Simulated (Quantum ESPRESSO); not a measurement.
Some values are withheld and marked by numbers in brackets.

```json
{"subject": "Bands by layer and vacuum level of bilayer GeS2", "lattice_ang": [[3.4873, 0.0, 0.0], [0.0, 3.4873, 0.0], [0.0, 0.0, 23.5002]], "atoms": [["S", 0.5, 0.0, 0.6695], ["Ge", 0.5, 0.5, 0.6095], ["S", 0.0, 0.5, 0.5495], ["S", 0.5, 0.0, 0.4505], ["Ge", 0.0, 0.0, 0.3905], ["S", 0.0, 0.5, 0.3305]], "method": "DFT, PBEsol, plane waves, ultrasoft GBRV pseudopotentials, scalar-relativistic", "program": "Quantum ESPRESSO 7.5", "settings_of_one_run": "cutoff 544.2 eV, 8×8×1 k-mesh, fd occupations, smearing width 0.02 eV, gbrv-pbesol-1.5, 35 bands, photon energies (21.2, 100, 1486.7, 2984.3, 5950) eV, gaussian fwhm 0.2 eV, lorentzian fwhm at zero 0.05 eV, lorentzian slope 0.03 eV per eV, sample temperature 300 K, light linear, analyser angle 10 deg from the beam (unpolarised) or the polarisation (linear), emission gaussian fwhm 0.5 eV, emission angle 75 deg from the normal, DOS method Gaussian", "notes": "The affinity uses the Kohn–Sham gap, which is too small, so the true affinity is lower and the true ionisation potential usually higher.", "results": {"ionisation_potential": "5.67 eV", "electron_affinity_kohn_sham": "[1]"}}
```

Fill in the bracketed values.

[1] electron affinity (Kohn–Sham) (GeS2): 4.46 eV. The valence top of bilayer GeS2 lies 5.67 eV below the vacuum and the lowest empty level 4.46 eV.

Wall times in the study that this comes from, which may hold more runs than are used here (GeS2, 6 atoms, cutoff 544.2 eV), on shared hosts:

| program | run | level | k-mesh | hardware | runs | wall time |
| --- | --- | --- | --- | --- | --- | --- |
| Quantum ESPRESSO's pw.x | SCF | PBEsol | 8×8×2 | 8 MPI ranks of Arm Neoverse N1 | 1 | 23 s |
| Quantum ESPRESSO's pw.x | relaxation of atoms | PBEsol+D3(BJ) | 6×6×1 | 8 MPI ranks of Arm Neoverse N1 | 1 | 7.9 min |
| Quantum ESPRESSO's pw.x | SCF | PBEsol | 8×8×1 | 8 MPI ranks of Arm Neoverse N1 | 3 | 74 to 75 s each |
| Quantum ESPRESSO's pp.x and average.x | post-processing | PBEsol | 8×8×1 | 1 thread of Arm Neoverse N1 | 2 | 2.9 s each |
| Quantum ESPRESSO's projwfc.x | projections | PBEsol | 8×8×1 | 8 MPI ranks of Arm Neoverse N1 | 2 | 1.7 s each |
| Quantum ESPRESSO's pw.x | bands at fixed density | PBEsol | – | 8 MPI ranks of Arm Neoverse N1 | 2 | 73 s to 3.2 min each |

Each time is that of one step. Some steps read the files of earlier runs, which need not all be listed here.

[Logs are printed without paths, hosts, clocks, repeated set-up lines and the standing remarks that a program may print on its own settings, such as how far it seeks lower states.]

[Hosts, paths, dates, database ids (printed as entryN), source tags and the programs' standing remarks are cut or masked in the printed files.]

[Maps of the electrostatic potential energy from the unnamed code leave out the sawtooth potential of an applied field or a dipole correction, so their vacuum need not be flat; work functions include it.]
